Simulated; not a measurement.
# Li6MgBr8 (Fm-3m): Mg_i (7-fold void), q = 0

Aim: the structure, spin and electronic states of Mg_i (7-fold void) in Li6MgBr8 (Fm-3m) with charge 0. The model is a cell of 60 host atoms with 1 Mg put in.

Calculated with an electronic-structure code; plane-wave PAW DFT, PBEsol; relaxation and single points of a defect supercell.

## (1) Set-up

The cell holds 61 atoms: 24 Li, 5 Mg and 32 Br. Its edges and angles: a = 10.847 Å, b = 10.847 Å, c = 10.847 Å, α = 90.0°, β = 90.0°, γ = 90.0°. It derives from Li6MgBr8 (space group Fm-3m). Nearest the centre at fractional (0.378, 0.622, 0.622): Mg61 at 0.00 Å, Br60 at 2.36 Å, Br52 at 2.36 Å, Br46 at 2.36 Å, Li2 at 2.37 Å, Li18 at 2.37 Å, Li12 at 2.37 Å, Br30 at 2.40 Å.

Known beforehand: the electronic dielectric constant, 3.52, and the static one, 11.03, from a response run on this crystal (DFPT, PBEsol) at that run's own cell.

The cell's shortest repeat is 10.8 Å.

## (2) Relaxation, PBEsol

Random displacements of about 0.05 Å break the site symmetry at the start, so that the relaxation can reach a distorted minimum if there is one. Forces are taken at one point at (¼, ¼, ¼).

Input file q0.relax/input.yaml:

```yaml
crystal:
  lattice:
    - [10.84714592, 0.0, 0.0]
    - [0.0, 10.84714592, 0.0]
    - [0.0, 0.0, 10.84714592]
  atoms:
    - { symbol: Li, position: [0.25, 0.0, 0.25] }
    - { symbol: Li, position: [0.25, 0.5, 0.75] }
    - { symbol: Li, position: [0.75, 0.0, 0.75] }
    - { symbol: Li, position: [0.75, 0.5, 0.25] }
    - { symbol: Li, position: [0.0, 0.25, 0.25] }
    - { symbol: Li, position: [0.0, 0.75, 0.75] }
    - { symbol: Li, position: [0.5, 0.25, 0.75] }
    - { symbol: Li, position: [0.5, 0.75, 0.25] }
    - { symbol: Li, position: [0.0, 0.25, 0.75] }
    - { symbol: Li, position: [0.0, 0.75, 0.25] }
    - { symbol: Li, position: [0.5, 0.25, 0.25] }
    - { symbol: Li, position: [0.5, 0.75, 0.75] }
    - { symbol: Li, position: [0.25, 0.0, 0.75] }
    - { symbol: Li, position: [0.25, 0.5, 0.25] }
    - { symbol: Li, position: [0.75, 0.0, 0.25] }
    - { symbol: Li, position: [0.75, 0.5, 0.75] }
    - { symbol: Li, position: [0.25, 0.25, 0.0] }
    - { symbol: Li, position: [0.25, 0.75, 0.5] }
    - { symbol: Li, position: [0.75, 0.25, 0.5] }
    - { symbol: Li, position: [0.75, 0.75, 0.0] }
    - { symbol: Li, position: [0.25, 0.25, 0.5] }
    - { symbol: Li, position: [0.25, 0.75, 0.0] }
    - { symbol: Li, position: [0.75, 0.25, 0.0] }
    - { symbol: Li, position: [0.75, 0.75, 0.5] }
    - { symbol: Mg, position: [0.0, 0.0, 0.0] }
    - { symbol: Mg, position: [0.0, 0.5, 0.5] }
    - { symbol: Mg, position: [0.5, 0.0, 0.5] }
    - { symbol: Mg, position: [0.5, 0.5, 0.0] }
    - { symbol: Br, position: [0.25, 0.25, 0.25] }
    - { symbol: Br, position: [0.25, 0.75, 0.75] }
    - { symbol: Br, position: [0.75, 0.25, 0.75] }
    - { symbol: Br, position: [0.75, 0.75, 0.25] }
    - { symbol: Br, position: [0.25, 0.25, 0.75] }
    - { symbol: Br, position: [0.25, 0.75, 0.25] }
    - { symbol: Br, position: [0.75, 0.25, 0.25] }
    - { symbol: Br, position: [0.75, 0.75, 0.75] }
    - { symbol: Br, position: [0.0, 0.24494824, 0.0] }
    - { symbol: Br, position: [0.0, 0.74494824, 0.5] }
    - { symbol: Br, position: [0.5, 0.24494824, 0.5] }
    - { symbol: Br, position: [0.5, 0.74494824, 0.0] }
    - { symbol: Br, position: [0.25505176, 0.0, 0.5] }
    - { symbol: Br, position: [0.25505176, 0.5, 0.0] }
    - { symbol: Br, position: [0.75505176, 0.0, 0.0] }
    - { symbol: Br, position: [0.75505176, 0.5, 0.5] }
    - { symbol: Br, position: [0.24494824, 0.0, 0.0] }
    - { symbol: Br, position: [0.24494824, 0.5, 0.5] }
    - { symbol: Br, position: [0.74494824, 0.0, 0.5] }
    - { symbol: Br, position: [0.74494824, 0.5, 0.0] }
    - { symbol: Br, position: [0.0, 0.0, 0.75505176] }
    - { symbol: Br, position: [0.0, 0.5, 0.25505176] }
    - { symbol: Br, position: [0.5, 0.0, 0.25505176] }
    - { symbol: Br, position: [0.5, 0.5, 0.75505176] }
    - { symbol: Br, position: [0.0, 0.0, 0.24494824] }
    - { symbol: Br, position: [0.0, 0.5, 0.74494824] }
    - { symbol: Br, position: [0.5, 0.0, 0.74494824] }
    - { symbol: Br, position: [0.5, 0.5, 0.24494824] }
    - { symbol: Br, position: [0.0, 0.25505176, 0.5] }
    - { symbol: Br, position: [0.0, 0.75505176, 0.0] }
    - { symbol: Br, position: [0.5, 0.25505176, 0.0] }
    - { symbol: Br, position: [0.5, 0.75505176, 0.5] }
  supercell: [1, 1, 1]
  defects:
    - { interstitial: { symbol: Mg, position: [0.377889, 0.622111, 0.622111] } }
basis:
  ecutwfc: 420
  xc_grid: 2
hamiltonian:
  xc: pbesol
kpoints:
  mp_grid: { grid: [1, 1, 1], shift: [0.25, 0.25, 0.25] }
scf:
  occupations: { method: fixed }
  max_iter: 100
output:
  forces: true
  charged_corrections: { epsilon: 3.52, static_epsilon: 11.03 }
relax:
  f_tol: 0.02
  max_steps: 80
  random_displacement: { amplitude: 0.05, seed: 5910 }
checkpoint:
  write: "../q0.relax.run"
  compress: false
  write_wavefunctions: true
  write_every: 100000
```

Run with:

```console
dft run input.yaml --threads 4 --pin off --max-ram 7536MiB --backend cpu --events-out ev --progress --plain --runs-dir out
```

Numbers of over 12 decimals in the logs are rounded to 6 here.

The log of the run:

```text
[... repeated set-up lines and file paths are left out, and long positions are rounded to six places ...]
Engine: dft, aarch64-unknown-linux-gnu
Pseudopotentials: kind: paw
Pseudopotential: Li, paw, valence charge 3, recommended cutoff 420 eV (normal), Li.paw
Pseudopotential: Mg, paw, valence charge 10, recommended cutoff 420 eV (normal), Mg.paw
Pseudopotential: Br, paw, valence charge 7, recommended cutoff 420 eV (normal), Br.paw
Functional definition: PBEsol
  exchange = pbesol_x
  correlation = pbesol_c
Crystal: 61 atoms, lattice volume = 1276.281 Å³
Basis set: ecut = 420 eV, 24885 PW (Γ), exchange–correlation on 150×150×150 points (8 copies of the dense FFT grid, shifted against one another)
Bands: 234, of which v1, the nominal top of the filled ones, is band 173 counted from 1 (172 counted from 0)
Symmetry: 1 space group operations
k-points: 1
Non-local potential: Li, projectors of the file, l = 0: 3, l = 1: 2, l = 2: 1
Non-local potential: Mg, projectors of the file, l = 0: 3, l = 1: 2, l = 2: 1
Non-local potential: Br, projectors of the file, l = 0: 2, l = 1: 2, l = 2: 2
PAW form: soft (Blöchl's): semilocal exchange-correlation on the pseudo side does not see the compensation charge
PAW frozen core: Mg, regenerated for the run's functional, and the local potential with it (the file was generated under x = pbe(κ = 0.804, μ = 0.219515), c = pbe(β = 0.066725))
PAW frozen core: Br, regenerated for the run's functional, and the local potential with it (the file was generated under x = pbe(κ = 0.804, μ = 0.219515), c = pbe(β = 0.066725))
PAW one-centre angular grid: Li, 110 points (default); XC on 64 Gauss nodes
PAW one-centre angular grid: Mg, 110 points (default); XC on 64 Gauss nodes
PAW one-centre angular grid: Br, 110 points (default); XC on 64 Gauss nodes
Initial density: superposition of atomic densities (neutral atoms: chi_scale 0, normalization atom), corrected by the library's trained network
Initial wavefunctions: pseudopotential atomic-orbital guess
Functional: x = pbesol(κ = 0.804, μ = 0.123457), c = pbesol(β = 0.046)
SCF iter   1: F=—  HF=-102085.181140 eV  |F-HF|=—  |Δ(HF+E_count)|=         —  Δρ=5.62e-3  dr2=1.83e0  ethr=1.77e-3  ⟨swp⟩=8.0  Hψ=834  notcnv=0  defer=58
preconditioner: auto → Resta (q_TF=auto, 2.195 Å⁻¹)  ε∞=3.5  [insulator: Δε(μ)=0.485 eV  Ē_g=9.135 eV  n_scr=250 (ndim 8)  ℏωp=14.5 eV  f_vac=0.007  ε∞_Penn≈3.5]
SCF iter   2: F=—  HF=-102084.829297 eV  |F-HF|=—  |Δ(HF+E_count)|=   3.52e-1  Δρ=2.39e-3  dr2=1.89e-1  ethr=5.28e-4  ⟨swp⟩=4.0  Hψ=251  notcnv=0  defer=59
SCF iter   3: F=—  HF=-102084.799317 eV  |F-HF|=—  |Δ(HF+E_count)|=   3.00e-2  Δρ=1.22e-3  dr2=3.62e-2  ethr=5.47e-5  ⟨swp⟩=4.0  Hψ=282  notcnv=0  defer=59
SCF iter   4: F=—  HF=-102084.793751 eV  |F-HF|=—  |Δ(HF+E_count)|=   5.57e-3  Δρ=3.77e-4  dr2=4.43e-3  ethr=1.05e-5  ⟨swp⟩=4.0  Hψ=314  notcnv=0  defer=59
SCF iter   5: F=—  HF=-102084.792056 eV  |F-HF|=—  |Δ(HF+E_count)|=   1.70e-3  Δρ=1.10e-4  dr2=3.59e-4  ethr=1.28e-6  ⟨swp⟩=2.0  Hψ=362  notcnv=0  defer=59
SCF iter   6: F=—  HF=-102084.792096 eV  |F-HF|=—  |Δ(HF+E_count)|=   4.04e-5  Δρ=4.15e-5  dr2=6.43e-5  ethr=1.04e-7  ⟨swp⟩=3.0  Hψ=309  notcnv=0  defer=59
SCF iter   7: F=-102084.792095 eV  HF=-102084.792097 eV  |F-HF|=2.02e-6  |Δ(HF+E_count)|=   6.61e-7  Δρ=1.27e-5  dr2=6.34e-6  ethr=2.89e-9  ⟨swp⟩=4.0  Hψ=863  notcnv=0
SCF 1 converged in 7 iterations: F = -102084.792095 eV  dr2 = 6.34e-6
  greatest PAW one-centre occupation: 1.000 electrons in one spin orbital (limit 2), on the Mg atom at site 60 (counted from 0), in its partial waves of l = 1
relax step   1: F+E_penalty+E_count = -102084.79209467 eV  Δ(F+E_penalty+E_count) = +0.000e0 eV  max|allowed force component| = 1.838e0 eV/Å  Δτ_max = 0.0000 Å  (7 SCF iters, dr2 threshold 1.00e-5 eV, accepted)
[... the SCF cycles and remarks between the steps are left out from here to the last step ...]
relax step   2: F+E_penalty+E_count = -102086.74631163 eV  Δ(F+E_penalty+E_count) = -1.954e0 eV  max|allowed force component| = 1.103e0 eV/Å  Δτ_max = 0.1950 Å  (5 SCF iters, dr2 threshold 1.00e-4 eV, accepted)
relax step   3: F+E_penalty+E_count = -102087.77862943 eV  Δ(F+E_penalty+E_count) = -1.032e0 eV  max|allowed force component| = 5.358e-1 eV/Å  Δτ_max = 0.2000 Å  (5 SCF iters, dr2 threshold 7.61e-5 eV, accepted)
relax step   4: F+E_penalty+E_count = -102088.24004086 eV  Δ(F+E_penalty+E_count) = -4.614e-1 eV  max|allowed force component| = 2.432e-1 eV/Å  Δτ_max = 0.1992 Å  (5 SCF iters, dr2 threshold 6.77e-5 eV, accepted)
relax step   5: F+E_penalty+E_count = -102088.32988062 eV  Δ(F+E_penalty+E_count) = -8.984e-2 eV  max|allowed force component| = 1.241e-1 eV/Å  Δτ_max = 0.1947 Å  (6 SCF iters, dr2 threshold 1.22e-5 eV, accepted)
relax step   6: F+E_penalty+E_count = -102088.41431471 eV  Δ(F+E_penalty+E_count) = -8.443e-2 eV  max|allowed force component| = 1.448e-1 eV/Å  Δτ_max = 0.2000 Å  (6 SCF iters, dr2 threshold 3.17e-6 eV, accepted)
relax step   7: F+E_penalty+E_count = -102088.49450106 eV  Δ(F+E_penalty+E_count) = -8.019e-2 eV  max|allowed force component| = 1.246e-1 eV/Å  Δτ_max = 0.1992 Å  (6 SCF iters, dr2 threshold 5.46e-6 eV, accepted)
relax step   8: F+E_penalty+E_count = -102088.60621825 eV  Δ(F+E_penalty+E_count) = -1.117e-1 eV  max|allowed force component| = 1.559e-1 eV/Å  Δτ_max = 0.1967 Å  (5 SCF iters, dr2 threshold 1.15e-5 eV, accepted)
relax step   9: F+E_penalty+E_count = -102088.73164601 eV  Δ(F+E_penalty+E_count) = -1.254e-1 eV  max|allowed force component| = 1.795e-1 eV/Å  Δτ_max = 0.1964 Å  (5 SCF iters, dr2 threshold 1.80e-5 eV, accepted)
relax step  10: F+E_penalty+E_count = -102088.85919668 eV  Δ(F+E_penalty+E_count) = -1.276e-1 eV  max|allowed force component| = 1.909e-1 eV/Å  Δτ_max = 0.1961 Å  (5 SCF iters, dr2 threshold 3.22e-5 eV, accepted)
relax step  11: F+E_penalty+E_count = -102088.97782489 eV  Δ(F+E_penalty+E_count) = -1.186e-1 eV  max|allowed force component| = 1.658e-1 eV/Å  Δτ_max = 0.2000 Å  (5 SCF iters, dr2 threshold 3.64e-5 eV, accepted)
relax step  12: F+E_penalty+E_count = -102089.08484790 eV  Δ(F+E_penalty+E_count) = -1.070e-1 eV  max|allowed force component| = 1.366e-1 eV/Å  Δτ_max = 0.1912 Å  (5 SCF iters, dr2 threshold 2.07e-5 eV, accepted)
relax step  13: F+E_penalty+E_count = -102089.17167113 eV  Δ(F+E_penalty+E_count) = -8.682e-2 eV  max|allowed force component| = 4.912e-2 eV/Å  Δτ_max = 0.2000 Å  (5 SCF iters, dr2 threshold 1.27e-5 eV, accepted)
relax step  14: F+E_penalty+E_count = -102089.19661849 eV  Δ(F+E_penalty+E_count) = -2.495e-2 eV  max|allowed force component| = 2.869e-2 eV/Å  Δτ_max = 0.1227 Å  (7 SCF iters, accepted)
SCF iter   1: F=—  HF=-102089.205320 eV  |F-HF|=—  |Δ(HF+E_count)|=         —  Δρ=1.42e-3  dr2=1.82e-2  ethr=4.41e-5  ⟨swp⟩=6.0  Hψ=439  notcnv=0  defer=59
SCF iter   2: F=—  HF=-102089.200755 eV  |F-HF|=—  |Δ(HF+E_count)|=   4.57e-3  Δρ=6.98e-4  dr2=3.74e-3  ethr=5.26e-6  ⟨swp⟩=3.0  Hψ=387  notcnv=0  defer=59
SCF iter   3: F=—  HF=-102089.199901 eV  |F-HF|=—  |Δ(HF+E_count)|=   8.54e-4  Δρ=5.87e-5  dr2=3.22e-5  ethr=1.08e-6  ⟨swp⟩=3.0  Hψ=352  notcnv=0  defer=59
SCF iter   4: F=—  HF=-102089.198389 eV  |F-HF|=—  |Δ(HF+E_count)|=   1.51e-3  Δρ=1.51e-5  dr2=3.33e-6  ethr=9.32e-9  ⟨swp⟩=2.0  Hψ=350  notcnv=0  defer=59
SCF iter   5: F=—  HF=-102089.198390 eV  |F-HF|=—  |Δ(HF+E_count)|=   1.10e-6  Δρ=2.78e-6  dr2=1.76e-7  ethr=9.62e-10  ⟨swp⟩=2.0  Hψ=347  notcnv=0  defer=59
SCF iter   6: F=-102089.198390 eV  HF=-102089.198390 eV  |F-HF|=1.73e-9  |Δ(HF+E_count)|=   3.50e-8  Δρ=8.37e-7  dr2=1.86e-8  ethr=2.89e-11  ⟨swp⟩=5.0  Hψ=713  notcnv=0
SCF 15 converged in 6 iterations: F = -102089.198390 eV  dr2 = 1.86e-8
relax step  15: F+E_penalty+E_count = -102089.19838974 eV  Δ(F+E_penalty+E_count) = -1.771e-3 eV  max|allowed force component| = 7.651e-3 eV/Å  Δτ_max = 0.0314 Å  (6 SCF iters, accepted)
NSCF: frozen V_eff on 1 k-points
the band table was solved once a step of the walk had ended and its energy, with any forces and stress, was formed, with the checks that follow a solve (1286 applications of the Hamiltonian). They found nothing against the state; [...]
SCF converged after 6 iterations
Free energy (F): -102089.198390 eV
Harris-Foulkes:  -102089.198390 eV  (|F-HF|=1.73e-9)
Internal energy: -102089.198390 eV  (E = F + TS)
E sigma→0 (E₀):  -102089.198390 eV
Fermi energy:    6.785872 eV
--- Per-component energies (eV) ---
  E_band       = -4267.292147
  E_kinetic    = 5200.091720
  E_local      = -18642.600877  (includes V_loc(G=0)·N_el)
  E_nonlocal   = 1952.209563
  E_hartree    = 5945.264258
  E_xc         = -8793.613131
  E_vxc        = -3873.902206  (∫ρ·V_xc dr)
  E_paw        = -72370.365723  (= ΣΔE_a)
  E_vpaw       = -793.619756  (= ΣTr[D̂ρ^β])
  E_aug_tail   = 0.000368  (compensation charges beyond the density's cutoff)
  E_ewald      = -15383.431530
  E_core_change = 3.246962  (= ΣΔE_core)
  E_smearing   = -0.000000  (= −TS)
  E_closure    = -0.000000  (closes the sum)
  Σ components = -102089.198390   (vs F -102089.198390, Δ=0.00e0)
--- Forces (eV/Å), atoms counted from 1 ---
  atom   1  Li     0.00041690     0.00004307     0.00069427
  atom   2  Li     0.00260575    -0.00044189    -0.00013182
  [... 9 atoms left out ...]
  atom  12  Li     0.00065452    -0.00076438    -0.00164492
  [... 3 atoms left out ...]
  atom  16  Li     0.00134030     0.00035886     0.00013898
  [... 1 atom left out ...]
  atom  18  Li     0.00353616     0.00015358    -0.00041835
  [... 5 atoms left out ...]
  atom  24  Li     0.00028856     0.00059636     0.00032127
  [... 5 atoms left out ...]
  atom  30  Br     0.00129478    -0.00106089    -0.00156855
  [... 15 atoms left out ...]
  atom  46  Br     0.00066429     0.00388351     0.00438104
  [... 5 atoms left out ...]
  atom  52  Br    -0.00297413     0.00148885    -0.00025597
  [... 7 atoms left out ...]
  atom  60  Br    -0.00284080    -0.00013582     0.00196656
  atom  61  Mg     0.00064974    -0.00128777    -0.00326400
  max |Σ_I F_I| component: 1.57e-5 eV/Å
--- Band table (eV) ---
  k-point 0: bands = ["-71.0760", "-70.8020", "-70.8016", "-70.8016", [... 226 left out ...] "11.2051", "11.2065", "11.2177", "11.2398"]
--- Relaxed structure (15 steps of the walk, 15 accepted, 0 SCFs on fresh bases) ---
  F+E_penalty+E_count = -102089.19838974 eV   max|allowed force component| = 7.651e-3 eV/Å
  atoms:
    - { symbol: Li, position: [0.248119, 0.003170, 0.252064] }
    - { symbol: Li, position: [0.240290, 0.502260, 0.760027] }
    [... 9 atoms left out ...]
    - { symbol: Li, position: [0.497358, 0.757896, 0.757675] }
    [... 3 atoms left out ...]
    - { symbol: Li, position: [0.753637, 0.501498, 0.757810] }
    [... 1 atom left out ...]
    - { symbol: Li, position: [0.240275, 0.760244, 0.502028] }
    [... 5 atoms left out ...]
    - { symbol: Li, position: [0.753689, 0.758023, 0.501259] }
    [... 5 atoms left out ...]
    - { symbol: Br, position: [0.248167, 0.751398, 0.751186] }
    [... 15 atoms left out ...]
    - { symbol: Br, position: [0.234591, 0.503816, 0.503571] }
    [... 5 atoms left out ...]
    - { symbol: Br, position: [0.496533, 0.500428, 0.766272] }
    [... 7 atoms left out ...]
    - { symbol: Br, position: [0.496525, 0.766545, 0.500151] }
    - { symbol: Mg, position: [0.498364, 0.502940, 0.502703] }
```

Elapsed: 2.7 min, on 4 threads of Arm Neoverse V1, shared host; peak memory 1.8 GiB.

Step by step:

```
step  energy less that of the first step (eV)  largest force component (eV/Å)
   1                                   0.0000                          1.8375
   2                                  -1.9542                          1.1035
   3                                  -2.9865                          0.5358
   4                                  -3.4479                          0.2432
   5                                  -3.5378                          0.1241
   6                                  -3.6222                          0.1448
   7                                  -3.7024                          0.1246
   8                                  -3.8141                          0.1559
   9                                  -3.9396                          0.1795
  10                                  -4.0671                          0.1909
  11                                  -4.1857                          0.1658
  12                                  -4.2928                          0.1366
  13                                  -4.3796                          0.0491
  14                                  -4.4045                          0.0287
  15                                  -4.4063                          0.0077
```

The atoms that moved most (Å, from the sites as typed, ahead of the random displacement, the mean shift of all atoms taken out):

```
atom      dx      dy      dz  length
Mg61   1.305  -1.296  -1.297   2.251
 Li2  -0.107   0.021   0.107   0.153
Li18  -0.107   0.107   0.021   0.153
 Li8  -0.022   0.109  -0.063   0.128
 Li7  -0.022  -0.063   0.109   0.128
Br60  -0.039   0.121   0.000   0.127
Br52  -0.039   0.001   0.120   0.127
Br46  -0.114   0.038   0.037   0.126
```

The largest force component ends at 0.0077 eV/Å, within the tolerance of 0.02 eV/Å. The energy fell by 4.41 eV, counted from the randomly displaced start.

Neighbours of Mg61 at the end:

```
atom  distance (Å)
Br52         2.859
Br60         2.860
Br44         2.861
Br46         2.861
Br39         2.862
Br56         2.862
Li12         3.911
Li16         3.915
Li24         3.915
Li14         3.926
Li21         3.926
Li11         3.928
Li18         3.953
 Li2         3.953
Li19         3.956
 Li4         3.956
```

(Part 1 of 2 ends here.)

[Logs are printed without paths, hosts, clocks, repeated set-up lines and the standing remarks that a program may print on its own settings, such as how far it seeks lower states.]

[Hosts, paths, dates, database ids (printed as entryN), source tags and the programs' standing remarks are cut or masked in the printed files.]

[A defect's name tells the site on which it was built; relaxed atoms can leave that site.]

[For some hosts the program warned that the k-mesh of the response run may be too coarse for force constants and the static dielectric constant; such warnings are not shown here.]
